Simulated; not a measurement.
**Second-order optical response of GaN**

Aim: the second-order susceptibility of GaN, which has no centre of inversion.

Calculated with an electronic-structure code; DFT, PBE, plane-wave PAW, default files, scalar-relativistic, independent-particle optical response without local fields.

### 1. The starting structure

The structure is cubic, space group F-43m (No. 216). Conventional cell: a = 4.507 Å, b = 4.507 Å, c = 4.507 Å, α = 90.00°, β = 90.00°, γ = 90.00°. Nearest to Ga lie 4 N at 1.95 Å. Nearest to N lie 4 Ga at 1.95 Å. Farther neighbours and most contacts between anions are not listed.

### 2. Ground state and bands

First the ground state: is it a metal or has it a gap?

This step: DFT, PBE, plane-wave PAW, default files, scalar-relativistic, ground state.

File input.yaml:

```yaml
crystal:
  lattice:
    - [0.0, 2.2535006075, 2.2535006075]
    - [2.2535006075, 0.0, 2.2535006075]
    - [2.2535006075, 2.2535006075, 0.0]
  atoms:
    - { symbol: Ga, position: [0.0, 0.0, 0.0] }
    - { symbol: "N", position: [0.25, 0.25, 0.25] }
kpoints:
  mp_grid: { grid: [9, 9, 9] }
  band_path:
    path:
      - [[0.0, 0.0, 0.0], [0.5, 0.0, 0.5], [0.5, 0.25, 0.75], [0.375, 0.375, 0.75], [0.0, 0.0, 0.0], [0.5, 0.5, 0.5], [0.625, 0.25, 0.625], [0.5, 0.25, 0.75], [0.5, 0.5, 0.5], [0.375, 0.375, 0.75]]
      - [[0.625, 0.25, 0.625], [0.5, 0.0, 0.5]]
    npoints: 6
scf:
  occupations: { method: fermi_dirac, width: 0.05 }
  n_extra_bands: 6
hamiltonian:
  xc: pbe
  pseudopotentials: { kind: paw }
output:
  forces: true
  stress: true
  populations: true
  write_bands: true
  write_density: true
  write_potential: true
  elf: true
  volumetric_format: npy
```

The run is started by

```sh
dft run input.yaml --threads 4 --pin off --max-ram 8192MiB --backend cpu --events-out ev --progress --plain --runs-dir out
```

Numbers of over 12 decimals in the logs are rounded to 6 here.

Log:

```text
[...]
Crystal: 2 atoms, lattice volume = 22.888 Å³
Basis set: ecut = 420 eV, 459 PW (Γ), exchange–correlation on 48×48×48 points (8 copies of the dense FFT grid, shifted against one another)
Bands: 15, of which v1, the nominal top of the filled ones, is band 9 counted from 1 (8 counted from 0)
[...]
Space group: F-43m (ITA 216), of the structure as read, at distance tolerance 2.8e-5 Å
k-points: 35 of 729 (time reversal used)
[...]
preconditioner: auto → none  [insulator: Δε(μ)=1.714 eV  Ē_g=21.520 eV  σ=0.050 eV  W_gap=1.00  n_scr=8 (ndim 8)  ℏωp=32.9 eV  f_vac=0.001  D(μ)=0.00/eV (n_scr^D=0)  ε∞_Penn≈3.3]
[...]
SCF 1 converged in 6 iterations: F = -4167.897981 eV  dr2 = 3.46e-10
[...]
SCF converged after 6 iterations
Free energy (F): -4167.897981 eV
[...]
Fermi energy:    10.547184 eV
[...]
```

Elapsed: 0.83 s, on 4 threads of Intel Xeon Platinum 8375C at 2.90GHz (Ice Lake), shared host; peak memory 0.36 GiB; 2.5 s of CPU time.

Numbers from this step:

```
free energy                  : -4167.8980 eV
Fermi energy                 : 10.55 eV
gap by band count            : 1.717 eV
electrons                    : 18
symmetry operations          : 24
pressure                     : 5.028 GPa
volume                       : 22.89 Å³
gap on the path              : 1.717 eV
least direct gap on the path : 1.717 eV
```

There is a gap, 1.72 eV on the path. The cell is left with a pressure of 5.0 GPa, as it stands unrelaxed at this level.

### 3. Spectrum

With the density converged, the vertical transitions are summed over the zone.

This step: DFT, PBE, plane-wave PAW, default files, scalar-relativistic, independent-particle optical response without local fields.

input.yaml, the sections that differ from step 2:

```yaml
kpoints:
  mp_grid: { grid: [9, 9, 9] }
scf:
  occupations: { method: fixed }
output:
  optics:
    e_range: [0, 22]
    de: 0.05
    sigma: 0.1
    nscf_kmesh: { grid: [14, 14, 14] }
    bands: { spectra_wanted_up_to: 22 }
# crystal, hamiltonian: as in step 2
```

Log:

```text
[...]
Crystal: 2 atoms, lattice volume = 22.888 Å³
Basis set: ecut = 420 eV, 459 PW (Γ)
Bands: 13, of which v1, the nominal top of the filled ones, is band 9 counted from 1 (8 counted from 0)
Symmetry: 24 space group operations
[...]
k-points: 35 of 729 (time reversal used)
[...]
SCF iter   1: F=—  HF=-4167.897660 eV  |F-HF|=—  |Δ(HF+E_count)|=         —  Δρ=6.25e-4  dr2=2.96e-5  ethr=1.77e-3  ⟨swp⟩=4.2  Hψ=2067  notcnv=0  defer=55
[...]
SCF iter   8: F=-4167.897981 eV  HF=-4167.897981 eV  |F-HF|=0.00e0  |Δ(HF+E_count)|=  1.82e-11  Δρ=1.31e-7  dr2=2.22e-12  ethr=1.00e-12  ⟨swp⟩=3.5  Hψ=1935  notcnv=0
SCF 1 converged in 8 iterations: F = -4167.897981 eV  dr2 = 2.22e-12
[...]
NSCF: frozen V_eff on 104 k-points
[...]
output.optics: what the bands over the 24 summed would add to eps1, eps2 and the energy-loss function is held between a lower and an upper bound (7 Lanczos steps). eps1, eps2 and their loss function (loss_summed_bands) are given on every row as the summed bands alone make them. Along an axis, on a row where the two bounds hold the loss function to about 1 % of the greater of itself and 0.5 % of |1/eps|, its cell (loss_completed) is given, with the completed eps1 and eps2 that it is formed of (a cell that is left empty reads nan in the table and null in the record). The two bounds hold it so along every axis on all 441 rows up to 22.000 eV. [rest of the remark cut]
SCF converged after 8 iterations
Free energy (F): -4167.897981 eV
[...]
Internal energy: -4167.897981 eV  (E = F + TS)
E sigma→0 (E₀):  -4167.897981 eV
Fermi energy:    9.650016 eV
[...]
--- Band table (eV; the first three rows and the last of 35) ---
  k-point 0: bands = [... 5 lower, -3.5203, 9.6500, 9.6500, 9.6500, 11.3668, 19.9614, 19.9614, 19.9614]
  k-point 1: bands = [... 5 lower, -3.5217, 8.3627, 9.5205, 9.5205, 12.3565, 19.3711, 20.1564, 20.1564]
  k-point 2: bands = [... 5 lower, -3.5187, 6.3192, 9.2143, 9.2143, 13.4992, 18.5562, 20.4101, 20.4101]
  k-point 34: bands = [... 5 lower, -1.6290, 3.9187, 5.7629, 6.5375, 15.8230, 17.8388, 19.6428, 21.2886]
```

The job ended after 6.5 s (4 threads; peak memory 0.69 GiB; 23 s of CPU time).

In the SCF lines HF is the Harris–Foulkes energy and dr2 the Hartree energy of the density residual, in eV; the loop may stop once dr2 is under the threshold and the program's other checks hold. Hψ counts applications of the Hamiltonian.

Numbers from this step:

| Quantity | Value |
| --- | --- |
| electronic dielectric constant ε∞, mean over x, y and z (by symmetry where fewer were run) | 6.093 |
| absorption onset, first axis (α over 10⁴ cm⁻¹, or the direct gap if that lies higher) | 1.742 eV |
| main peak of Im epsilon, first axis | 9.017 eV |
| photocurrent from vertical transitions in a film 500 nm thick on a perfect mirror (two passes), AM1.5G, no front reflection, all carriers collected | 20.79 mA/cm² |
| least direct gap on the mesh | 1.717 eV |
| bands summed | 24 |
| spectra valid up to | 36.21 eV |
| program's estimate of the k-sum error in Im epsilon | 0.07 % |
| electrons in the f-sum | 8.306 |

The Im ε, any direction has structure finer than the step of the table below, so its rows give means over 0.5 eV, whole bins alone (the curve runs from 0 to 22 eV). Peaks (eV: height): 7.25: 8.42, 9.00: 9.93, 11.40: 8.12.

Im ε, any direction against photon energy; means over each step:

```
photon energy (eV)  Im ε, any direction
               1.0                    0
               1.5               0.0412
               2.0                0.885
               2.5                 1.33
               3.0                 1.53
               3.5                 1.70
               4.0                 1.89
               4.5                 2.17
               5.0                 2.66
               5.5                 4.15
               6.0                 5.45
               6.5                 8.01
               7.0                 8.30
               7.5                 7.99
               8.0                 5.22
               8.5                 3.44
               9.0                 8.12
               9.5                 7.51
              10.0                 6.11
              10.5                 4.62
              11.0                 5.11
              11.5                 7.23
              12.0                 5.09
              12.5                 3.38
              13.0                 2.51
              13.5                 2.02
              14.0                 1.52
              14.5                 1.20
              15.0                0.904
              15.5                0.832
              16.0                0.814
              16.5                0.731
              17.0                0.726
              17.5                0.818
              18.0                0.785
              18.5                0.615
              19.0                0.572
              19.5                0.434
              20.0                0.380
              20.5                0.492
              21.0                0.631
              21.5                0.466
```

### 4. Second-order susceptibility

Perturbation theory gives the static χ(2) as a third derivative of the energy, with local fields and without empty bands; it vanishes with a centre of inversion.

This step: DFT, PBE, plane-wave PAW, default files, scalar-relativistic, static second-order response by perturbation theory.

input.yaml, the sections that differ from step 3:

```yaml
dielectric:
  raman: true
# crystal, kpoints, scf, hamiltonian: as in step 3
# output: removed
```

Log:

```text
[...]
Crystal: 2 atoms, lattice volume = 22.888 Å³
Basis set: ecut = 420 eV, 459 PW (Γ), exchange–correlation on 48×48×48 points (8 copies of the dense FFT grid, shifted against one another)
Bands: 13, of which v1, the nominal top of the filled ones, is band 9 counted from 1 (8 counted from 0)
[...]
k-points: 125 of 729 (irreducible under 4 space group operations, time reversal used)
[...]
SCF 1 converged in 8 iterations: F = -4167.897981 eV  dr2 = 1.62e-12
[...]
DFPT response loops at Γ: preconditioner auto → none (the input reference at scf.mixing.eps_inf says where Resta's filter doesn't serve); β = 0.50; Broyden in place of MSR1
[...]
Bands: 10, of which v1, the nominal top of the filled ones, is band 9 counted from 1 (8 counted from 0)
k-points: 110
[...]
SCF 1 converged in 6 iterations: F = -4167.901137 eV  dr2 = 3.42e-11
[...]
SCF converged after 8 iterations
Free energy (F): -4167.897981 eV
[...]
Fermi energy:    9.650015 eV
[...]
ε∞ (high-frequency dielectric tensor):
[...]
solved inside a basis spanned on kpoints, on 10×10×10 k-points transformed towards the longest dipole: ε∞ is read to err by 1.8e-2, Z* by 1.4e-2 e (field_mesh: kpoints solves on kpoints); Z* is corrected for what the basis lacks
[...]
```

It took 45 s on 4 threads; peak memory 0.88 GiB; 2.7 min of CPU time.

Numbers from this step:

| Item | Value |
| --- | --- |
| largest chi(2) component at low energy | 11.47 pm/V |

Static second-order susceptibility; symmetry ties some of these components together. Chi2, by row:

```csv
component,χ(2) (pm/V),d (pm/V)
xyz,11.47,5.73
```

### 5. Results

```json
{
  "gap on the path": "1.72 eV",
  "least direct gap on the path": "1.72 eV",
  "electronic dielectric constant ε∞, mean over x, y and z (by symmetry where fewer were run) (independent particles)": "6.09",
  "absorption onset, first axis (α over 10⁴ cm⁻¹, or the direct gap if that lies higher)": "1.74 eV",
  "main peak of Im epsilon, first axis": "9.02 eV",
  "photocurrent from vertical transitions in a film 500 nm thick on a perfect mirror (two passes), AM1.5G, no front reflection, all carriers collected": "20.8 mA/cm²",
  "largest chi(2) component at low energy (second-order susceptibility)": "11.5 pm/V"
}
```

In words: The largest component at low energy is 11.5 pm/V. In the base spectrum excitons and phonon-assisted transitions are missing, and so are local fields; PBE gaps are as a rule too small, which pulls the onset down and ε∞ up. In the base run ε includes the program's bounded estimate of what the bands above those summed add.

[Logs are printed without paths, hosts, clocks, repeated set-up lines and the standing remarks that a program may print on its own settings, such as how far it seeks lower states.]

[Hosts, paths, dates, database ids (printed as entryN), source tags and the programs' standing remarks are cut or masked in the printed files.]
